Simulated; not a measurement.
# Mg_i (4-fold void) in MgSc2S4 (Fd-3m), charge −1

Aim: the structure, spin and electronic states of Mg_i (4-fold void) in MgSc2S4 (Fd-3m) with charge −1. The model is a cell of 56 host atoms with 1 Mg put in.

Calculated with an electronic-structure code; plane-wave PAW DFT, PBEsol; relaxation and single points of a defect supercell at fixed charge in a uniform background.

### Step 1. Starting point

The cell holds 57 atoms: 9 Mg, 16 Sc and 32 S. Its edges and angles: a = 10.581 Å, b = 10.581 Å, c = 10.581 Å, α = 90.0°, β = 90.0°, γ = 90.0°. It derives from MgSc2S4 (space group Fd-3m). Nearest the centre at fractional (0.162, 0.125, 0.088): Mg57 at 0.00 Å, Mg5 at 2.36 Å, Mg1 at 2.36 Å, S25 at 2.36 Å, S49 at 2.36 Å, S53 at 2.79 Å, S46 at 2.79 Å, S37 at 3.16 Å. The cell carries charge −1.

Known beforehand: the electronic dielectric constant, 6.61, and the static one, 15.67, from a response run on this crystal (DFPT, PBEsol) at that run's own cell.

The cell's shortest repeat is 10.6 Å.

The run is spin-polarised, with the moment locked to 1 μB.

### Step 2. Relaxation, PBEsol

Random displacements of about 0.05 Å break the site symmetry at the start, so that the relaxation can reach a distorted minimum if there is one. Forces are taken at one point at (¼, ¼, ¼). The cell holds 1 electron more than the neutral one, with a uniform background that keeps it neutral on the whole. The electron count is odd, so at least one spin is unpaired; this run locks the moment at 1 μB.

Contents of qm1_M1.relax/input.yaml:

```yaml
crystal:
  lattice:
    - [10.58071308, 0.0, 0.0]
    - [0.0, 10.58071308, 0.0]
    - [0.0, 0.0, 10.58071308]
  atoms:
    - { symbol: Mg, position: [0.0, 0.0, 0.0] }
    - { symbol: Mg, position: [0.0, 0.5, 0.5] }
    - { symbol: Mg, position: [0.5, 0.0, 0.5] }
    - { symbol: Mg, position: [0.5, 0.5, 0.0] }
    - { symbol: Mg, position: [0.25, 0.25, 0.25] }
    - { symbol: Mg, position: [0.25, 0.75, 0.75] }
    - { symbol: Mg, position: [0.75, 0.25, 0.75] }
    - { symbol: Mg, position: [0.75, 0.75, 0.25] }
    - { symbol: Sc, position: [0.125, 0.125, 0.625] }
    - { symbol: Sc, position: [0.125, 0.625, 0.125] }
    - { symbol: Sc, position: [0.625, 0.125, 0.125] }
    - { symbol: Sc, position: [0.625, 0.625, 0.625] }
    - { symbol: Sc, position: [0.375, 0.375, 0.625] }
    - { symbol: Sc, position: [0.375, 0.875, 0.125] }
    - { symbol: Sc, position: [0.875, 0.375, 0.125] }
    - { symbol: Sc, position: [0.875, 0.875, 0.625] }
    - { symbol: Sc, position: [0.375, 0.125, 0.875] }
    - { symbol: Sc, position: [0.375, 0.625, 0.375] }
    - { symbol: Sc, position: [0.875, 0.125, 0.375] }
    - { symbol: Sc, position: [0.875, 0.625, 0.875] }
    - { symbol: Sc, position: [0.125, 0.375, 0.875] }
    - { symbol: Sc, position: [0.125, 0.875, 0.375] }
    - { symbol: Sc, position: [0.625, 0.375, 0.375] }
    - { symbol: Sc, position: [0.625, 0.875, 0.875] }
    - { symbol: S, position: [0.38308278, 0.11691722, 0.11691722] }
    - { symbol: S, position: [0.38308278, 0.61691722, 0.61691722] }
    - { symbol: S, position: [0.88308278, 0.11691722, 0.61691722] }
    - { symbol: S, position: [0.88308278, 0.61691722, 0.11691722] }
    - { symbol: S, position: [0.36691722, 0.36691722, 0.86691722] }
    - { symbol: S, position: [0.36691722, 0.86691722, 0.36691722] }
    - { symbol: S, position: [0.86691722, 0.36691722, 0.36691722] }
    - { symbol: S, position: [0.86691722, 0.86691722, 0.86691722] }
    - { symbol: S, position: [0.36691722, 0.13308278, 0.63308278] }
    - { symbol: S, position: [0.36691722, 0.63308278, 0.13308278] }
    - { symbol: S, position: [0.86691722, 0.13308278, 0.13308278] }
    - { symbol: S, position: [0.86691722, 0.63308278, 0.63308278] }
    - { symbol: S, position: [0.11691722, 0.11691722, 0.38308278] }
    - { symbol: S, position: [0.11691722, 0.61691722, 0.88308278] }
    - { symbol: S, position: [0.61691722, 0.11691722, 0.88308278] }
    - { symbol: S, position: [0.61691722, 0.61691722, 0.38308278] }
    - { symbol: S, position: [0.38308278, 0.38308278, 0.38308278] }
    - { symbol: S, position: [0.38308278, 0.88308278, 0.88308278] }
    - { symbol: S, position: [0.88308278, 0.38308278, 0.88308278] }
    - { symbol: S, position: [0.88308278, 0.88308278, 0.38308278] }
    - { symbol: S, position: [0.13308278, 0.36691722, 0.63308278] }
    - { symbol: S, position: [0.13308278, 0.86691722, 0.13308278] }
    - { symbol: S, position: [0.63308278, 0.36691722, 0.13308278] }
    - { symbol: S, position: [0.63308278, 0.86691722, 0.63308278] }
    - { symbol: S, position: [0.13308278, 0.13308278, 0.86691722] }
    - { symbol: S, position: [0.13308278, 0.63308278, 0.36691722] }
    - { symbol: S, position: [0.63308278, 0.13308278, 0.36691722] }
    - { symbol: S, position: [0.63308278, 0.63308278, 0.86691722] }
    - { symbol: S, position: [0.11691722, 0.38308278, 0.11691722] }
    - { symbol: S, position: [0.11691722, 0.88308278, 0.61691722] }
    - { symbol: S, position: [0.61691722, 0.38308278, 0.61691722] }
    - { symbol: S, position: [0.61691722, 0.88308278, 0.11691722] }
    - { symbol: Mg, position: [0.161988, 0.125, 0.088012] }
  host:
    repeats: [1, 1, 1]
    atoms:
      - { symbol: Mg, position: [0.0, 0.0, 0.0] }
      - { symbol: Mg, position: [0.0, 0.5, 0.5] }
      # ... 54 more atoms of the perfect host
total_charge: -1
basis:
  ecutwfc: 420
  xc_grid: 2
hamiltonian:
  xc: pbesol
kpoints:
  mp_grid: { grid: [1, 1, 1], shift: [0.25, 0.25, 0.25] }
magnetization:
  spin_polarized: true
  initial_magnetization: 1
  spin_locking: { lock_magnetization: hard }
scf:
  occupations: { method: fixed }
  max_iter: 80
output:
  forces: true
  charged_corrections:
    epsilon: 6.61
    static_epsilon: 15.67
    defect_position: [0.161988, 0.125, 0.088012]
relax:
  f_tol: 0.02
  max_steps: 80
  random_displacement: { amplitude: 0.05, seed: 4860 }
checkpoint:
  write: "../qm1_M1.relax.run"
  compress: false
  write_wavefunctions: true
  write_every: 100000
```

On the command line:

```
> dft run input.yaml --threads 4 --pin off --max-ram 14131MiB --backend cpu --events-out ev --progress --plain --runs-dir out
```

Numbers of over 12 decimals in the logs are rounded to 6 here.

Output:

```text
[... repeated set-up lines and file paths are left out, and long positions are rounded to six places ...]
Engine: dft, x86_64-unknown-linux-gnu
Pseudopotentials: kind: paw
Pseudopotential: Mg, paw, valence charge 10, recommended cutoff 420 eV (normal), Mg.paw
Pseudopotential: Sc, paw, valence charge 11, recommended cutoff 420 eV (normal), Sc.paw
Pseudopotential: S, paw, valence charge 6, recommended cutoff 420 eV (normal), S.paw
Functional definition: PBEsol
  exchange = pbesol_x
  correlation = pbesol_c
Crystal: 57 atoms, lattice volume = 1184.527 Å³
Basis set: ecut = 420 eV, 23031 PW (Γ), exchange–correlation on 144×144×144 points (8 copies of the dense FFT grid, shifted against one another)
Bands: 287, of which v1, the nominal top of the filled ones, is band 230 counted from 1 (229 counted from 0)
Symmetry: 1 space group operations
k-points: 1
Non-local potential: Mg, projectors of the file, l = 0: 3, l = 1: 2, l = 2: 1
Non-local potential: Sc, projectors of the file, l = 0: 3, l = 1: 2, l = 2: 3, l = 3: 1
Non-local potential: S, projectors of the file, l = 0: 2, l = 1: 2, l = 2: 2
PAW form: soft (Blöchl's): semilocal exchange-correlation on the pseudo side does not see the compensation charge
PAW frozen core: Mg, regenerated for the run's functional, and the local potential with it (the file was generated under x = pbe(κ = 0.804, μ = 0.219515), c = pbe(β = 0.066725))
PAW frozen core: Sc, regenerated for the run's functional, and the local potential with it (the file was generated under x = pbe(κ = 0.804, μ = 0.219515), c = pbe(β = 0.066725))
PAW frozen core: S, regenerated for the run's functional, and the local potential with it (the file was generated under x = pbe(κ = 0.804, μ = 0.219515), c = pbe(β = 0.066725))
PAW one-centre angular grid: Mg, 110 points (default); XC on 64 Gauss nodes
PAW one-centre angular grid: Sc, 590 points (default); XC on 64 Gauss nodes
PAW one-centre angular grid: S, 110 points (default); XC on 64 Gauss nodes
Initial density: superposition of atomic densities (chi_scale 0.1, normalization cell, long waves kept (reshape's long-wave potential 0.16 eV rms))
Starting moments: Σ|m| = 1 μB on 57 of 57 sites
Initial wavefunctions: pseudopotential atomic-orbital guess
Functional: x = pbesol(κ = 0.804, μ = 0.123457), c = pbesol(β = 0.046)
SCF iter   1: F=—  HF=-79405.063150 eV  |F-HF|=—  |Δ(HF+E_count)|=         —  Δρ=1.80e-2 (↑1.80e-2 ↓1.80e-2)  dr2=3.59e1  dr2_m=2.03e-2  M=1.000 μB ∫|m|=1.008 μB  β_m=0.30  ethr=3.10e-3  ⟨swp⟩=4.0  Hψ=1798  notcnv=0  defer=106
preconditioner: auto → Resta (q_TF=auto, 2.330 Å⁻¹)  ε∞=6.8  [insulator: Δε(μ)=0.023 eV  Ē_g=7.240 eV  n_scr=250 (ndim 8)  ℏωp=17.4 eV  f_vac=0.000  ε∞_Penn≈6.8]
spin=Collinear: Resta preconditioning applied to the charge; magnetization (m = ρ↑ − ρ↓) channel mixes plain (no charge-response kernel on spin).
SCF iter   2: F=—  HF=-79400.662562 eV  |F-HF|=—  |Δ(HF+E_count)|=    4.40e0  Δρ=1.21e-2 (↑1.18e-2 ↓1.21e-2)  dr2=1.44e1  dr2_m=8.71e-3  M=1.000 μB ∫|m|=1.012 μB  β_m=0.54  ethr=3.10e-3  ⟨swp⟩=2.5  Hψ=632  notcnv=0  defer=108
SCF iter   3: F=—  HF=-79398.035221 eV  |F-HF|=—  |Δ(HF+E_count)|=    2.63e0  Δρ=4.49e-3 (↑4.49e-3 ↓4.12e-3)  dr2=1.69e0  dr2_m=4.09e-3  M=1.000 μB ∫|m|=1.065 μB  β_m=0.58  ethr=3.10e-3  ⟨swp⟩=2.5  Hψ=677  notcnv=0  defer=108
SCF iter   4: F=—  HF=-79397.911116 eV  |F-HF|=—  |Δ(HF+E_count)|=   1.24e-1  Δρ=2.29e-3 (↑2.29e-3 ↓1.88e-3)  dr2=4.21e-1  dr2_m=1.92e-3  M=1.000 μB ∫|m|=1.096 μB  β_m=0.59  ethr=3.69e-4  ⟨swp⟩=2.5  Hψ=1036  notcnv=0  defer=111
SCF iter   5: F=—  HF=-79397.895119 eV  |F-HF|=—  |Δ(HF+E_count)|=   1.60e-2  Δρ=9.07e-4 (↑9.07e-4 ↓8.89e-4)  dr2=5.92e-2  dr2_m=4.55e-5  M=1.000 μB ∫|m|=1.108 μB  β_m=0.71  ethr=9.18e-5  ⟨swp⟩=3.0  Hψ=906  notcnv=0  defer=111
SCF iter   6: F=—  HF=-79397.918035 eV  |F-HF|=—  |Δ(HF+E_count)|=   2.29e-2  Δρ=4.23e-4 (↑4.23e-4 ↓3.67e-4)  dr2=1.32e-2  dr2_m=4.59e-5  M=1.000 μB ∫|m|=1.116 μB  β_m=0.73  ethr=1.29e-5  ⟨swp⟩=3.0  Hψ=671  notcnv=0  defer=111
SCF iter   7: F=—  HF=-79397.921908 eV  |F-HF|=—  |Δ(HF+E_count)|=   3.87e-3  Δρ=2.33e-4 (↑2.33e-4 ↓1.95e-4)  dr2=4.01e-3  dr2_m=2.13e-5  M=1.000 μB ∫|m|=1.117 μB  β_m=0.79  ethr=2.88e-6  ⟨swp⟩=3.0  Hψ=894  notcnv=0  defer=111
SCF iter   8: F=—  HF=-79397.924944 eV  |F-HF|=—  |Δ(HF+E_count)|=   3.04e-3  Δρ=1.16e-4 (↑1.16e-4 ↓9.14e-5)  dr2=1.08e-3  dr2_m=5.70e-6  M=1.000 μB ∫|m|=1.115 μB  β_m=0.70  ethr=8.74e-7  ⟨swp⟩=2.0  Hψ=805  notcnv=0  defer=111
SCF iter   9: F=—  HF=-79397.925165 eV  |F-HF|=—  |Δ(HF+E_count)|=   2.20e-4  Δρ=3.41e-5 (↑3.41e-5 ↓3.14e-5)  dr2=8.79e-5  dr2_m=3.86e-7  M=1.000 μB ∫|m|=1.115 μB  β_m=0.78  ethr=2.36e-7  ⟨swp⟩=2.5  Hψ=667  notcnv=0  defer=111
SCF iter  10: F=—  HF=-79397.925236 eV  |F-HF|=—  |Δ(HF+E_count)|=   7.10e-5  Δρ=1.30e-5 (↑1.30e-5 ↓1.19e-5)  dr2=1.15e-5  dr2_m=3.68e-8  M=1.000 μB ∫|m|=1.115 μB  β_m=0.82  ethr=1.91e-8  ⟨swp⟩=2.0  Hψ=665  notcnv=0  defer=111
SCF iter  11: F=-79397.925242 eV  HF=-79397.925244 eV  |F-HF|=1.86e-6  |Δ(HF+E_count)|=   8.63e-6  Δρ=7.50e-6 (↑7.50e-6 ↓6.13e-6)  dr2=4.18e-6  dr2_m=2.45e-8  M=1.000 μB ∫|m|=1.115 μB  ethr=2.18e-9  ⟨swp⟩=4.0  Hψ=1399  notcnv=0
SCF 1 converged in 11 iterations: F = -79397.925242 eV  dr2 = 4.18e-6
  greatest PAW one-centre occupation: 1.000 electrons in one spin orbital (limit 2), on the Mg atom at site 4 (counted from 0), in its partial waves of l = 0
relax step   1: F+E_penalty+E_count = -79397.92524229 eV  Δ(F+E_penalty+E_count) = +0.000e0 eV  max|allowed force component| = 2.661e0 eV/Å  Δτ_max = 0.0000 Å  (11 SCF iters, dr2 threshold 1.00e-5 eV, accepted)
[... the SCF cycles and remarks between the steps are left out from here to the last step ...]
relax step   2: F+E_penalty+E_count = -79399.72704886 eV  Δ(F+E_penalty+E_count) = -1.802e0 eV  max|allowed force component| = 1.365e0 eV/Å  Δτ_max = 0.1904 Å  (8 SCF iters, dr2 threshold 1.00e-4 eV, accepted)
relax step   3: F+E_penalty+E_count = -79400.31476085 eV  Δ(F+E_penalty+E_count) = -5.877e-1 eV  max|allowed force component| = 4.195e-1 eV/Å  Δτ_max = 0.1947 Å  (9 SCF iters, dr2 threshold 1.00e-4 eV, accepted)
relax step   4: F+E_penalty+E_count = -79400.46546659 eV  Δ(F+E_penalty+E_count) = -1.507e-1 eV  max|allowed force component| = 1.933e-1 eV/Å  Δτ_max = 0.2000 Å  (8 SCF iters, dr2 threshold 1.66e-5 eV, accepted)
relax step   5: F+E_penalty+E_count = -79400.48848158 eV  Δ(F+E_penalty+E_count) = -2.301e-2 eV  max|allowed force component| = 5.574e-2 eV/Å  Δτ_max = 0.1299 Å  (10 SCF iters, dr2 threshold 3.53e-6 eV, accepted)
SCF iter   1: F=—  HF=-79400.489630 eV  |F-HF|=—  |Δ(HF+E_count)|=         —  Δρ=1.87e-4 (↑1.87e-4 ↓1.83e-4)  dr2=1.91e-3  dr2_m=1.06e-5  M=1.000 μB ∫|m|=1.120 μB  β_m=0.30  ethr=4.41e-6  ⟨swp⟩=5.0  Hψ=1059  notcnv=0  defer=111
SCF iter   2: F=—  HF=-79400.489464 eV  |F-HF|=—  |Δ(HF+E_count)|=   1.65e-4  Δρ=1.29e-4 (↑1.25e-4 ↓1.29e-4)  dr2=6.29e-4  dr2_m=3.45e-6  M=1.000 μB ∫|m|=1.120 μB  β_m=0.51  ethr=4.16e-7  ⟨swp⟩=1.0  Hψ=614  notcnv=0  defer=110
SCF iter   3: F=—  HF=-79400.489397 eV  |F-HF|=—  |Δ(HF+E_count)|=   6.75e-5  Δρ=4.42e-5 (↑4.42e-5 ↓4.29e-5)  dr2=8.81e-5  dr2_m=6.22e-7  M=1.000 μB ∫|m|=1.120 μB  β_m=0.56  ethr=1.37e-7  ⟨swp⟩=2.0  Hψ=873  notcnv=0  defer=106
SCF iter   4: F=—  HF=-79400.490326 eV  |F-HF|=—  |Δ(HF+E_count)|=   9.29e-4  Δρ=1.27e-5 (↑1.27e-5 ↓1.17e-5)  dr2=1.33e-5  dr2_m=3.69e-8  M=1.000 μB ∫|m|=1.120 μB  β_m=0.62  ethr=1.92e-8  ⟨swp⟩=2.0  Hψ=877  notcnv=0  defer=106
SCF iter   5: F=—  HF=-79400.490326 eV  |F-HF|=—  |Δ(HF+E_count)|=   2.74e-7  Δρ=7.63e-6 (↑7.63e-6 ↓5.77e-6)  dr2=5.23e-6  dr2_m=3.81e-8  M=1.000 μB ∫|m|=1.120 μB  β_m=0.63  ethr=2.91e-9  ⟨swp⟩=2.0  Hψ=663  notcnv=0  defer=106
SCF iter   6: F=—  HF=-79400.490326 eV  |F-HF|=—  |Δ(HF+E_count)|=   1.13e-7  Δρ=2.77e-6 (↑2.77e-6 ↓2.28e-6)  dr2=5.45e-7  dr2_m=5.83e-9  M=1.000 μB ∫|m|=1.120 μB  β_m=0.70  ethr=1.14e-9  ⟨swp⟩=2.0  Hψ=663  notcnv=0  defer=106
SCF iter   7: F=—  HF=-79400.490326 eV  |F-HF|=—  |Δ(HF+E_count)|=   7.86e-8  Δρ=1.67e-6 (↑1.67e-6 ↓1.12e-6)  dr2=1.91e-7  dr2_m=3.20e-9  M=1.000 μB ∫|m|=1.120 μB  β_m=0.72  ethr=1.19e-10  ⟨swp⟩=2.0  Hψ=885  notcnv=0  defer=106
iter 8 did not close the SCF: its close was put off for a magnetic moment that had not settled (scf_convergence_deferred on its scf_iter line)
SCF iter   8: F=-79400.490326 eV  HF=-79400.490326 eV  |F-HF|=4.60e-8  |Δ(HF+E_count)|=   2.56e-8  Δρ=1.11e-6 (↑1.11e-6 ↓5.77e-7)  dr2=7.35e-8  dr2_m=1.90e-9  M=1.000 μB ∫|m|=1.120 μB  β_m=0.70  ethr=2.18e-11  ⟨swp⟩=4.0  Hψ=1447  notcnv=0
iter 9 did not close the SCF: its close was put off for a magnetic moment that had not settled (scf_convergence_deferred on its scf_iter line)
SCF iter   9: F=-79400.490326 eV  HF=-79400.490326 eV  |F-HF|=1.51e-9  |Δ(HF+E_count)|=   4.31e-9  Δρ=5.80e-7 (↑5.80e-7 ↓2.67e-7)  dr2=9.69e-9  dr2_m=7.11e-10  M=1.000 μB ∫|m|=1.120 μB  β_m=0.81  ethr=1.60e-11  ⟨swp⟩=2.0  Hψ=1243  notcnv=0
SCF iter  10: F=-79400.490326 eV  HF=-79400.490326 eV  |F-HF|=1.76e-9  |Δ(HF+E_count)|=   3.96e-9  Δρ=4.14e-7 (↑4.14e-7 ↓1.28e-7)  dr2=4.43e-9  dr2_m=3.93e-10  M=1.000 μB ∫|m|=1.120 μB  ethr=2.11e-12  ⟨swp⟩=1.0  Hψ=1416  notcnv=0
SCF 6 converged in 10 iterations: F = -79400.490326 eV  dr2 = 4.43e-9
relax step   6: F+E_penalty+E_count = -79400.49032612 eV  Δ(F+E_penalty+E_count) = -1.845e-3 eV  max|allowed force component| = 1.029e-2 eV/Å  Δτ_max = 0.0120 Å  (10 SCF iters, accepted)
NSCF: frozen V_eff on 1 k-points
the band table was solved once a step of the walk had ended and its energy, with any forces and stress, was formed, with the checks that follow a solve (2394 applications of the Hamiltonian). They found nothing against the state; [...]
SCF converged after 10 iterations
Stability checked in part: among states of this total moment the steps that led to this state did not find it unstable. No probe was made; neither looks for a lower state of another moment (fixed_total_moment; see scf.lower_state_search)
Magnetization: 1.0000 μB (230.0000 up, 229.0000 down)
Absolute magnetization: 1.1161 μB (∫|ρ↑−ρ↓|, with the PAW one-centre terms)
Spin contamination: 0.0009 ħ² per cell (⟨S²⟩ above its minimum at these occupations)
Per-site moments (μB) at R_I (Å): [(-7.780838443777231e-6, 0.936153), (0.00014406, 0.996770), (-0.000211556, 0.997453), [... 54 left out ...]
Free energy (F): -79400.490326 eV
Harris-Foulkes:  -79400.490326 eV  (|F-HF|=1.76e-9)
Internal energy: -79400.490326 eV  (E = F + TS)
E sigma→0 (E₀):  -79400.490326 eV
Fermi energy:    8.075293 (↑ 8.075293, ↓ 7.918811) eV
--- Per-component energies (eV) ---
  E_band       = -6054.494191
  E_kinetic    = 8341.333203
  E_local      = -34894.869467  (includes V_loc(G=0)·N_el)
  E_nonlocal   = 3081.837534
  E_hartree    = 12453.427352
  E_xc         = -5039.035448
  E_vxc        = -5255.274332  (∫ρ·V_xc dr)
  E_paw        = -36125.794012  (= ΣΔE_a)
  E_vpaw       = -2234.375880  (= ΣTr[D̂ρ^β])
  E_aug_tail   = 0.000185  (compensation charges beyond the density's cutoff)
  E_ewald      = -27221.966210
  E_core_change = 4.576539  (= ΣΔE_core)
  E_smearing   = -0.000000  (= −TS)
  E_closure    = 0.000000  (closes the sum)
  E_deformation_potential = -13.707090  (in the stress; not in F)
  Σ components = -79400.490326   (vs F -79400.490326, Δ=0.00e0)
--- Forces (eV/Å), atoms counted from 1 ---
  atom   1  Mg     0.00069476     0.00049194    -0.00193595
  atom   2  Mg     0.00015234    -0.00061007    -0.00163811
  [... 2 atoms left out ...]
  atom   5  Mg    -0.00119983    -0.00357576    -0.00320001
  [... 11 atoms left out ...]
  atom  17  Sc    -0.00250741     0.00220105     0.00328193
  [... 7 atoms left out ...]
  atom  25  S      0.00989341     0.00113070    -0.00108467
  [... 9 atoms left out ...]
  atom  35  S     -0.00652734    -0.00279904    -0.00029764
  [... 1 atom left out ...]
  atom  37  S     -0.00177845    -0.00040272     0.00778823
  [... 8 atoms left out ...]
  atom  46  S      0.00147089    -0.00678343     0.00323275
  [... 2 atoms left out ...]
  atom  49  S     -0.00311115    -0.00316069    -0.00587228
  [... 3 atoms left out ...]
  atom  53  S     -0.00426247     0.00509309    -0.00509815
  [... 3 atoms left out ...]
  atom  57  Mg     0.00040592     0.00068499     0.00078115
  max |Σ_I F_I| component: 2.04e-6 eV/Å
--- Charged-cell corrections in eV (Makov–Payne, q = -1.000 e, ε = 15.670) ---
  F (periodic)     = -79400.490326  (uncorrected; the corrections below are reported, never added to it)
  E_corr1          = +0.123209  (monopole, q²α_M/2εL)
  F Makov-Payne    = -79400.367117  (F + E_corr1; no measured alignment; for a localised charge, not one spread in a band: unchecked)
  no potential alignment in this run, which stands beside a crystal: run the host's input off dft write-host-input, and read the two finished runs by dft place-levels (neither reads a slab, a wire or a sheet, whose cell leaves a vacuum)
--- Band table (eV) ---
  k-point 0 ↑: bands = ["-68.8367", "-68.4050", "-68.4049", "-68.1332", [... 279 left out ...] "10.3373", "10.3477", "10.3598", "10.3653"]
  k-point 0 ↓: bands = ["-68.8368", "-68.4051", "-68.4049", "-68.1334", [... 279 left out ...] "10.3643", "10.3702", "10.3829", "10.3907"]
--- Relaxed structure (6 steps of the walk, 6 accepted, 0 SCFs on fresh bases) ---
  F+E_penalty+E_count = -79400.49032612 eV   max|allowed force component| = 1.029e-2 eV/Å
  atoms:
    - { symbol: Mg, position: [-0.022598, -0.023223, -0.023612] }
    - { symbol: Mg, position: [0.004001, 0.501309, 0.500587] }
    [... 2 atoms left out ...]
    - { symbol: Mg, position: [0.273280, 0.273736, 0.272915] }
    [... 11 atoms left out ...]
    - { symbol: Sc, position: [0.374921, 0.125026, 0.874985] }
    [... 7 atoms left out ...]
    - { symbol: S, position: [0.373510, 0.122756, 0.121931] }
    [... 9 atoms left out ...]
    - { symbol: S, position: [0.877315, 0.127745, 0.127247] }
    [... 1 atom left out ...]
    - { symbol: S, position: [0.122188, 0.122585, 0.372166] }
    [... 8 atoms left out ...]
    - { symbol: S, position: [0.128759, 0.877964, 0.127478] }
    [... 2 atoms left out ...]
    - { symbol: S, position: [0.128575, 0.127915, 0.876913] }
    [... 3 atoms left out ...]
    - { symbol: S, position: [0.122150, 0.372559, 0.121570] }
    [... 3 atoms left out ...]
    - { symbol: Mg, position: [0.125477, 0.125248, 0.124501] }
```

Run time: 3 min. Hardware: 4 threads of Intel Xeon Platinum 8375C at 2.90GHz (Ice Lake), shared host; peak memory 3.6 GiB; 11 min of CPU time.

Relaxation path:

| step | energy less that of the first step (eV) | largest force component (eV/Å) |
| --- | --- | --- |
| 1 | 0.0000 | 2.6605 |
| 2 | -1.8018 | 1.3648 |
| 3 | -2.3895 | 0.4195 |
| 4 | -2.5402 | 0.1933 |
| 5 | -2.5632 | 0.0557 |
| 6 | -2.5651 | 0.0103 |

The atoms that moved most (Å, from the sites as typed, ahead of the random displacement, the mean shift of all atoms taken out):

```csv
atom,dx,dy,dz,length
Mg57,-0.384,0.000,0.384,0.543
Mg5,0.249,0.249,0.241,0.426
Mg1,-0.237,-0.248,-0.252,0.425
S41,0.164,0.141,0.140,0.257
S32,-0.147,-0.140,-0.155,0.256
S37,0.058,0.058,-0.117,0.143
S35,0.113,-0.059,-0.064,0.142
S46,-0.043,0.115,-0.061,0.137
```

The largest force component ends at 0.0103 eV/Å, within the tolerance of 0.02 eV/Å. The energy fell by 2.57 eV, counted from the randomly displaced start.

Neighbours of Mg57 at the end:

```csv
atom,distance (Å)
S46,2.617
S53,2.617
S49,2.620
S37,2.621
S25,2.625
S35,2.626
Mg1,2.716
Mg5,2.717
```

(Continued in part 2 of 2.)

[Logs are printed without paths, hosts, clocks, repeated set-up lines and the standing remarks that a program may print on its own settings, such as how far it seeks lower states.]

[Hosts, paths, dates, database ids (printed as entryN), source tags and the programs' standing remarks are cut or masked in the printed files.]

[A defect's name tells the site on which it was built; relaxed atoms can leave that site.]

[For some hosts the program warned that the k-mesh of the response run may be too coarse for force constants and the static dielectric constant; such warnings are not shown here.]
